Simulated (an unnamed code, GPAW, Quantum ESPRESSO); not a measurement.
# Bands by layer and vacuum level of monolayer T-TiO2, part 5 of 7

Aim: the bands that angle-resolved photoemission would see on monolayer T-TiO2, and the vacuum level.

unnamed code, Quantum ESPRESSO 7.5 and GPAW 26.7.0; DFT, LDA, plane-wave PAW, default files, scalar-relativistic (the session's first sound run).

So far. Step 4 (Bands by layer): The largest force component on a free atom is 0.018 eV/Å, so the atoms are at rest for these settings too.

### Step 8. Quantum ESPRESSO: bands

Level of this step: DFT, LDA, plane waves, ultrasoft GBRV pseudopotentials, scalar-relativistic (Quantum ESPRESSO).

The bands are solved at chosen points on the fixed potential, and their plane-wave coefficients give each state's share by layer.

Input file bands.in:

```
&control
  calculation = 'bands'
  prefix = 'pes'
  outdir = './tmp'
  pseudo_dir = './pp'
  verbosity = 'high'
/
&system
  ibrav = 0
  nat = 3
  ntyp = 2
  ecutwfc = 40.0
  ecutrho = 200.0
  occupations = 'smearing'
  nbnd = 20
  smearing = 'fd'
  degauss = 0.00147
/
&electrons
  conv_thr = 1.8e-08
  mixing_beta = 0.3
  electron_maxstep = 120
  mixing_mode = 'local-TF'
  diago_full_acc = .true.
/
ATOMIC_SPECIES
O 15.9990 o_lda_v1.2.uspp.F.UPF
Ti 47.8670 ti_lda_v1.4.uspp.F.UPF
CELL_PARAMETERS angstrom
 2.994662403 -0.000000000 0.000000000
 -1.497331201 2.593453717 0.000000000
 0.000000000 0.000000000 16.935270143
ATOMIC_POSITIONS crystal
O -0.000000000 -0.000000000 0.554559781
Ti 0.666666667 0.333333333 0.500000000
O 0.333333333 0.666666667 0.445440219
K_POINTS crystal
48
 0.33333333 0.33333333 0.00000000 1
 0.31666667 0.31666667 0.00000000 1
 0.30000000 0.30000000 0.00000000 1
 0.28333333 0.28333333 0.00000000 1
 0.26666667 0.26666667 0.00000000 1
 0.25000000 0.25000000 0.00000000 1
 ! [... 40 more points ...]
 0.36666667 0.26666667 0.00000000 1
 0.35000000 0.30000000 0.00000000 1
```

The run is started by

```sh
$ OMP_NUM_THREADS=1 mpirun -n 4 pw.x -nk 4 -in bands.in > bands.out
```

The log of the run:

```text
[banner, memory and clock lines left out]
Program PWSCF v.7.5 starts

          URL

     Atomic positions and unit cell read from directory:
     ./tmp/pes.save/

     Message from routine setup:
     using ibrav=0 with symmetry is DISCOURAGED, use correct ibrav instead

     G-vector sticks info

     bravais-lattice index     =            0
     lattice parameter (alat)  =       5.6591  a.u.
     unit-cell volume          =     887.5955 (a.u.)^3
     number of atoms/cell      =            3
     number of atomic types    =            2
     number of electrons       =        24.00
     number of Kohn-Sham states=           20
     kinetic-energy cutoff     =      40.0000  Ry
     charge density cutoff     =     200.0000  Ry
     Exchange-correlation=  SLA  PZ   NOGX NOGC
                           (   1   1   0   0   0   0   0)

     celldm(1)=   5.659092  celldm(2)=   0.000000  celldm(3)=   0.000000
     celldm(4)=   0.000000  celldm(5)=   0.000000  celldm(6)=   0.000000

     crystal axes: (cart. coord. in units of alat)
               a(1) = (   1.000000  -0.000000   0.000000 )
               a(2) = (  -0.500000   0.866025   0.000000 )
               a(3) = (   0.000000   0.000000   5.655152 )

     reciprocal axes: (cart. coord. in units 2 pi/alat)
               b(1) = (  1.000000  0.577350 -0.000000 )
               b(2) = (  0.000000  1.154701 -0.000000 )
               b(3) = ( -0.000000 -0.000000  0.176830 )

     PseudoPot. # 1 for O  read from file:
     ./pp/o_lda_v1.2.uspp.F.UPF
     Pseudo is Ultrasoft + core correction, Zval =  6.0
     Generated by new atomic code, or converted to UPF format
     Using radial grid of  737 points,  5 beta functions with:
                l(1) =   0
                l(2) =   0
                l(3) =   1
                l(4) =   1
                l(5) =   2
     Q(r) pseudized with  8 coefficients,  rinner =    0.900   0.900   0.900
                                                       0.900   0.900

     PseudoPot. # 2 for Ti read from file:
     ./pp/ti_lda_v1.4.uspp.F.UPF
     Pseudo is Ultrasoft + core correction, Zval = 12.0
     Generated by new atomic code, or converted to UPF format
     Using radial grid of  851 points,  6 beta functions with:
                l(1) =   0
                l(2) =   0
                l(3) =   1
                l(4) =   1
                l(5) =   2
                l(6) =   2
     Q(r) pseudized with  6 coefficients,  rinner =    1.000   1.000   1.000
                                                       1.000   1.000

     atomic species   valence    mass     pseudopotential
     O                 6.00    15.99900     O ( 1.00)
     Ti               12.00    47.86700     Ti( 1.00)

     12 Sym. Ops., with inversion, found ( 6 have fractional translation)

                                    s                        frac. trans.

      isym =  1     identity

 cryst.   s( 1) = (     1          0          0      )
                  (     0          1          0      )
                  (     0          0          1      )

 cart.    s( 1) = (  1.0000000 -0.0000000  0.0000000 )
                  (  0.0000000  1.0000000  0.0000000 )
                  (  0.0000000  0.0000000  1.0000000 )

      isym =  2     180 deg rotation - cart. axis [1,0,0]

 cryst.   s( 2) = (     1          0          0      )    f =( -0.3333333 )
                  (    -1         -1          0      )       (  0.3333333 )
                  (     0          0         -1      )       (  0.0000000 )

 cart.    s( 2) = (  1.0000000 -0.0000000  0.0000000 )    f =( -0.5000000 )
                  (  0.0000000 -1.0000000  0.0000000 )       (  0.2886751 )
                  (  0.0000000  0.0000000 -1.0000000 )       (  0.0000000 )

      isym =  3     120 deg rotation - cryst. axis [0,0,1]

 cryst.   s( 3) = (     0          1          0      )
                  (    -1         -1          0      )
                  (     0          0          1      )

 cart.    s( 3) = ( -0.5000000 -0.8660254  0.0000000 )
                  (  0.8660254 -0.5000000  0.0000000 )
                  (  0.0000000  0.0000000  1.0000000 )

      isym =  4     120 deg rotation - cryst. axis [0,0,-1]

 cryst.   s( 4) = (    -1         -1          0      )
                  (     1          0          0      )
                  (     0          0          1      )

 cart.    s( 4) = ( -0.5000000  0.8660254  0.0000000 )
                  ( -0.8660254 -0.5000000  0.0000000 )
                  (  0.0000000  0.0000000  1.0000000 )

      isym =  5     180 deg rotation - cryst. axis [0,1,0]

 cryst.   s( 5) = (    -1         -1          0      )    f =( -0.3333333 )
                  (     0          1          0      )       (  0.3333333 )
                  (     0          0         -1      )       (  0.0000000 )

 cart.    s( 5) = ( -0.5000000 -0.8660254  0.0000000 )    f =( -0.5000000 )
                  ( -0.8660254  0.5000000  0.0000000 )       (  0.2886751 )
                  (  0.0000000  0.0000000 -1.0000000 )       (  0.0000000 )

      isym =  6     180 deg rotation - cryst. axis [1,1,0]

 cryst.   s( 6) = (     0          1          0      )    f =( -0.3333333 )
                  (     1          0          0      )       (  0.3333333 )
                  (     0          0         -1      )       (  0.0000000 )

 cart.    s( 6) = ( -0.5000000  0.8660254  0.0000000 )    f =( -0.5000000 )
                  (  0.8660254  0.5000000  0.0000000 )       (  0.2886751 )
                  (  0.0000000  0.0000000 -1.0000000 )       (  0.0000000 )

      isym =  7     inversion

 cryst.   s( 7) = (    -1          0          0      )    f =( -0.3333333 )
                  (     0         -1          0      )       (  0.3333333 )
                  (     0          0         -1      )       (  0.0000000 )

 cart.    s( 7) = ( -1.0000000  0.0000000  0.0000000 )    f =( -0.5000000 )
                  (  0.0000000 -1.0000000  0.0000000 )       (  0.2886751 )
                  (  0.0000000  0.0000000 -1.0000000 )       (  0.0000000 )

      isym =  8     inv. 180 deg rotation - cart. axis [1,0,0]

 cryst.   s( 8) = (    -1          0          0      )
                  (     1          1          0      )
                  (     0          0          1      )

 cart.    s( 8) = ( -1.0000000  0.0000000  0.0000000 )
                  (  0.0000000  1.0000000  0.0000000 )
                  (  0.0000000  0.0000000  1.0000000 )

      isym =  9     inv. 120 deg rotation - cryst. axis [0,0,1]

 cryst.   s( 9) = (     0         -1          0      )    f =( -0.3333333 )
                  (     1          1          0      )       (  0.3333333 )
                  (     0          0         -1      )       (  0.0000000 )

[...]
k(    8) = (   0.2166667   0.3752777   0.0000000), wk =   0.0416667
        k(    9) = (   0.2000000   0.3464102   0.0000000), wk =   0.0416667
        k(   10) = (   0.1833333   0.3175426   0.0000000), wk =   0.0416667
        k(   11) = (   0.1666667   0.2886751   0.0000000), wk =   0.0416667
        k(   12) = (   0.1500000   0.2598076   0.0000000), wk =   0.0416667
        k(   13) = (   0.1333333   0.2309401   0.0000000), wk =   0.0416667
        k(   14) = (   0.1166667   0.2020726   0.0000000), wk =   0.0416667
        k(   15) = (   0.1000000   0.1732051   0.0000000), wk =   0.0416667
        k(   16) = (   0.0833333   0.1443376   0.0000000), wk =   0.0416667
[...]
cryst. coord.
[...]
k(   41) = (   0.4666667   0.0666667   0.0000000), wk =   0.0416667
        k(   42) = (   0.4500000   0.1000000   0.0000000), wk =   0.0416667
        k(   43) = (   0.4333333   0.1333333   0.0000000), wk =   0.0416667
        k(   44) = (   0.4166667   0.1666667   0.0000000), wk =   0.0416667
        k(   45) = (   0.4000000   0.2000000   0.0000000), wk =   0.0416667
        k(   46) = (   0.3833333   0.2333333   0.0000000), wk =   0.0416667
        k(   47) = (   0.3666667   0.2666667   0.0000000), wk =   0.0416667
        k(   48) = (   0.3500000   0.3000000   0.0000000), wk =   0.0416667

     Dense  grid:    42499 G-vectors     FFT dimensions: (  27,  27, 150)

     Smooth grid:    30393 G-vectors     FFT dimensions: (  24,  24, 135)

     Check: negative core charge=   -0.000002

     The potential is recalculated from file :
     ./tmp/pes.save/charge-density

     negative rho (up, down):  4.165E-03 0.000E+00
     Starting wfcs are   18 randomized atomic wfcs +    2 random wfcs

     Band Structure Calculation
     Davidson diagonalization with overlap

     Computing kpt #:     1  of    12 on this pool

     Computing kpt #:     2  of    12 on this pool

     Computing kpt #:     3  of    12 on this pool

     Computing kpt #:     4  of    12 on this pool

     Computing kpt #:     5  of    12 on this pool

     Computing kpt #:     6  of    12 on this pool

     Computing kpt #:     7  of    12 on this pool

     Computing kpt #:     8  of    12 on this pool

     Computing kpt #:     9  of    12 on this pool

     Computing kpt #:    10  of    12 on this pool

     Computing kpt #:    11  of    12 on this pool

     Computing kpt #:    12  of    12 on this pool

     ethr =  7.50E-11,  avg # of iterations = 30.9

     End of band structure calculation

          k = 0.3333 0.5774 0.0000 (  3768 PWs)   bands (ev):

   -60.1226 -36.9505 -36.9505 -36.6535 -20.3276 -20.3276  -8.1803  -8.1803
    -7.4844  -5.9491  -5.9491  -5.5925  -1.7443  -0.5281  -0.5281   1.8977
     1.8977   8.8193   9.2866   9.2866

          k = 0.3167 0.5485 0.0000 (  3766 PWs)   bands (ev):

   -60.1230 -36.9815 -36.9162 -36.6540 -20.3639 -20.2953  -8.1997  -8.1907
    -7.4425  -5.9797  -5.9739  -5.5445  -1.7314  -0.5682  -0.5027   1.8936
     1.9066   8.6598   9.0223   9.4149

          k = 0.3000 0.5196 0.0000 (  3764 PWs)   bands (ev):

   -60.1240 -37.0059 -36.8814 -36.6556 -20.3922 -20.2803  -8.2527  -8.1939
    -7.3562  -6.0681  -6.0131  -5.4343  -1.6904  -0.6208  -0.4915   1.8887
     1.9201   8.2874   8.5658   9.5089

          k = 0.2833 0.4907 0.0000 (  3778 PWs)   bands (ev):

   -60.1259 -37.0226 -36.8469 -36.6584 -20.4110 -20.2849  -8.2986  -8.1940
    -7.2724  -6.1672  -6.0656  -5.3011  -1.6203  -0.6793  -0.4959   1.8830
     1.9294   7.8454   8.0588   8.9263

          k = 0.2667 0.4619 0.0000 (  3766 PWs)   bands (ev):

   -60.1287 -37.0306 -36.8131 -36.6625 -20.4189 -20.3108  -8.3182  -8.1957
    -7.2160  -6.2546  -6.1288  -5.1601  -1.5232  -0.7368  -0.5165   1.8776
     1.9271   7.3924   7.5414   8.3628

          k = 0.2500 0.4330 0.0000 (  3782 PWs)   bands (ev):

   -60.1323 -37.0294 -36.7808 -36.6676 -20.4154 -20.3584  -8.3045  -8.2039
    -7.1976  -6.3176  -6.2003  -5.0188  -1.4056  -0.7866  -0.5530   1.8743
     1.9083   6.9507   7.0315   7.8283

          k = 0.2333 0.4041 0.0000 (  3774 PWs)   bands (ev):

   -60.1368 -37.0190 -36.7507 -36.6732 -20.4272 -20.4002  -8.2571  -8.2224
    -7.2184  -6.3472  -6.2780  -4.8832  -1.2792  -0.8204  -0.6048   1.8720
     1.8768   6.5297   6.5390   7.3236

          k = 0.2167 0.3753 0.0000 (  3784 PWs)   bands (ev):

   -60.1421 -36.9996 -36.7255 -36.6771 -20.5156 -20.3734  -8.2527  -8.1807
    -7.2724  -6.3590  -6.3388  -4.7598  -1.1671  -0.8234  -0.6710   1.8221
     1.8889   6.0697   6.1325   6.8487

          k = 0.2000 0.3464 0.0000 (  3788 PWs)   bands (ev):

[...]
1.9147   5.6271   5.7600   6.4033

          k = 0.1833 0.3175 0.0000 (  3794 PWs)   bands (ev):

[...]
1.9575   5.2132   5.4119   5.9874

          k = 0.1667 0.2887 0.0000 (  3784 PWs)   bands (ev):

[...]
2.0181   4.8293   5.0881   5.6010

          k = 0.1500 0.2598 0.0000 (  3795 PWs)   bands (ev):

[...]
2.0946   4.4760   4.7890   5.2444

          k = 0.1333 0.2309 0.0000 (  3803 PWs)   bands (ev):

[...]
2.1828   4.1533   4.5151   4.9180

          k = 0.1167 0.2021 0.0000 (  3795 PWs)   bands (ev):

[...]
2.2767   3.8615   4.2674   4.6231

          k = 0.1000 0.1732 0.0000 (  3797 PWs)   bands (ev):

[...]
2.3698   3.6008   4.0465   4.3615

          k = 0.0833 0.1443 0.0000 (  3789 PWs)   bands (ev):

[...]
2.4561   3.3723   3.8530   4.1355

[...]
k = 0.4667 0.3464 0.0000 (  3802 PWs)   bands (ev):

[...]
2.3859   7.6132   7.8683   8.1671

          k = 0.4500 0.3753 0.0000 (  3802 PWs)   bands (ev):

[...]
2.3056   7.7309   7.9873   8.2399

          k = 0.4333 0.4041 0.0000 (  3802 PWs)   bands (ev):

[...]
2.2122   7.8638   8.1628   8.3409

          k = 0.4167 0.4330 0.0000 (  3784 PWs)   bands (ev):

[...]
2.1183   8.0080   8.3818   8.4688

          k = 0.4000 0.4619 0.0000 (  3794 PWs)   bands (ev):

   -60.1263 -37.0721 -36.7917 -36.6590 -20.5575 -20.1414  -8.6809  -8.0134
    -6.8939  -6.3833  -5.9659  -5.3178  -1.6170  -0.7081  -0.5660   1.9135
     2.0346   8.1670   8.6219   8.6235

          k = 0.3833 0.4907 0.0000 (  3774 PWs)   bands (ev):

   -60.1249 -37.0451 -36.8329 -36.6569 -20.4928 -20.1896  -8.5200  -8.0772
    -7.1054  -6.2479  -5.9505  -5.3891  -1.6621  -0.6595  -0.5262   1.9092
     1.9685   8.3420   8.7975   8.8667

          k = 0.3667 0.5196 0.0000 (  3778 PWs)   bands (ev):

   -60.1237 -37.0155 -36.8744 -36.6551 -20.4302 -20.2382  -8.3639  -8.1256
    -7.2944  -6.1205  -5.9399  -5.4713  -1.7033  -0.6105  -0.5053   1.9051
     1.9240   8.5294   8.9901   9.0836

          k = 0.3500 0.5485 0.0000 (  3774 PWs)   bands (ev):

   -60.1229 -36.9838 -36.9142 -36.6539 -20.3738 -20.2849  -8.2382  -8.1594
    -7.4329  -6.0102  -5.9384  -5.5516  -1.7330  -0.5652  -0.5061   1.9014
     1.9015   8.7135   9.1849   9.2293

     XML data file, pseudopotentials, collected wavefunctions

```

A(k,E), total over k along the path and E. Zero: valence-band maximum.

Ten even steps from '0' (0.03 eV⁻¹) to '9' (2.98 eV⁻¹), each cell a mean:
```
222111123333333333211100011122
777777642110001123566665667777
123566776311011256666655543221
443211124676567643222333334444
110000000113432100000000000011
000000000000000000000000000000
000000000000000000000000000000
000000000000000000000000000000
000012221111211112211000000000
001333223568887643333322211100
344210013675556643211234444443
975322345311111332344566655579
345777542000000023334444567543
123332210000000001332234444421
443344542110000123567766521244
655556667654445676542111134456
455554445789998754432100012454
000000011111111111113333333100
000000000000000000000011110000
000000000000000000000000000000
000000000000000000000000000000
000000000000000000000000000000
```
Columns: k along the path (Å⁻¹) from 0 to 3.31; rows upwards: E (eV) from -6.79 to 4.65.

Peaks of A(k,E) at the labelled points: for each region the eleven nearest the zero at most, each over 6 % of that point's highest, and the highest may be left out; weight and spread sum the levels within three half widths or 0.3 eV, so near peaks share levels. Peaks of the spectral function, the first 40 of 50 rows:

```csv
point,weight on,E (eV),A (1/eV),weight near the peak,rms spread of levels (eV)
K,total,-3.65,3.345,2,0
K,total,-2.97,1.911,1,0
K,total,-1.41,3.634,3,0.168
K,total,2.79,1.701,1,0
K,total,4.01,3.249,2,0
K,top,-3.65,0.098,0.058,0
K,top,-2.97,0.057,0.028,0
K,top,-1.41,0.285,0.206,0.136
K,top,2.79,0.038,0.022,0
K,top,4.01,0.062,0.038,0
K,middle,-3.65,1.059,0.638,0
K,middle,-2.97,0.492,0.244,0
K,middle,-1.41,1.253,0.883,0.131
K,middle,2.79,0.908,0.526,0
K,middle,4.01,2.326,1.441,0
Γ,total,-3.89,4.073,3,0.093
Γ,total,-0.73,2.04,3,0.247
Γ,total,-0.23,3.414,3,0.247
Γ,total,2.65,3.226,2,0
Γ,total,4.51,1.638,1,0
Γ,top,-3.73,0.262,0.182,0.081
Γ,top,-0.73,0.287,0.25,0.245
Γ,top,-0.23,0.164,0.25,0.245
Γ,top,2.65,0.025,0.014,0
Γ,top,4.51,0.102,0.064,0
Γ,middle,-3.89,1.957,1.417,0.089
Γ,middle,-0.73,0.767,0.848,0.262
Γ,middle,-0.23,0.794,0.848,0.262
Γ,middle,2.65,2.466,1.54,0
Γ,middle,4.51,0.708,0.425,0
M,total,-4.69,1.646,1,0
M,total,-2.85,2.309,2,0.137
M,total,-2.67,2.331,2,0.137
M,total,-1.61,2.283,2,0.152
M,total,-1.39,2.296,2,0.152
M,total,-0.63,1.808,1,0
M,total,3.01,1.861,1,0
M,total,3.69,3.251,2,0.03
M,top,-4.69,0.089,0.054,0
M,top,-2.65,0.16,0.112,0.122
```

Levels are drawn here with a half width of 0.2 eV, so heights of A(k,E) don't compare between steps with other widths.

(Continued in part 6 of 7.)

[Logs are printed without paths, hosts, clocks, repeated set-up lines and the standing remarks that a program may print on its own settings, such as how far it seeks lower states.]

[Hosts, paths, dates, database ids (printed as entryN), source tags and the programs' standing remarks are cut or masked in the printed files.]

[Maps of the electrostatic potential energy from the unnamed code leave out the sawtooth potential of an applied field or a dipole correction, so their vacuum need not be flat; work functions include it.]
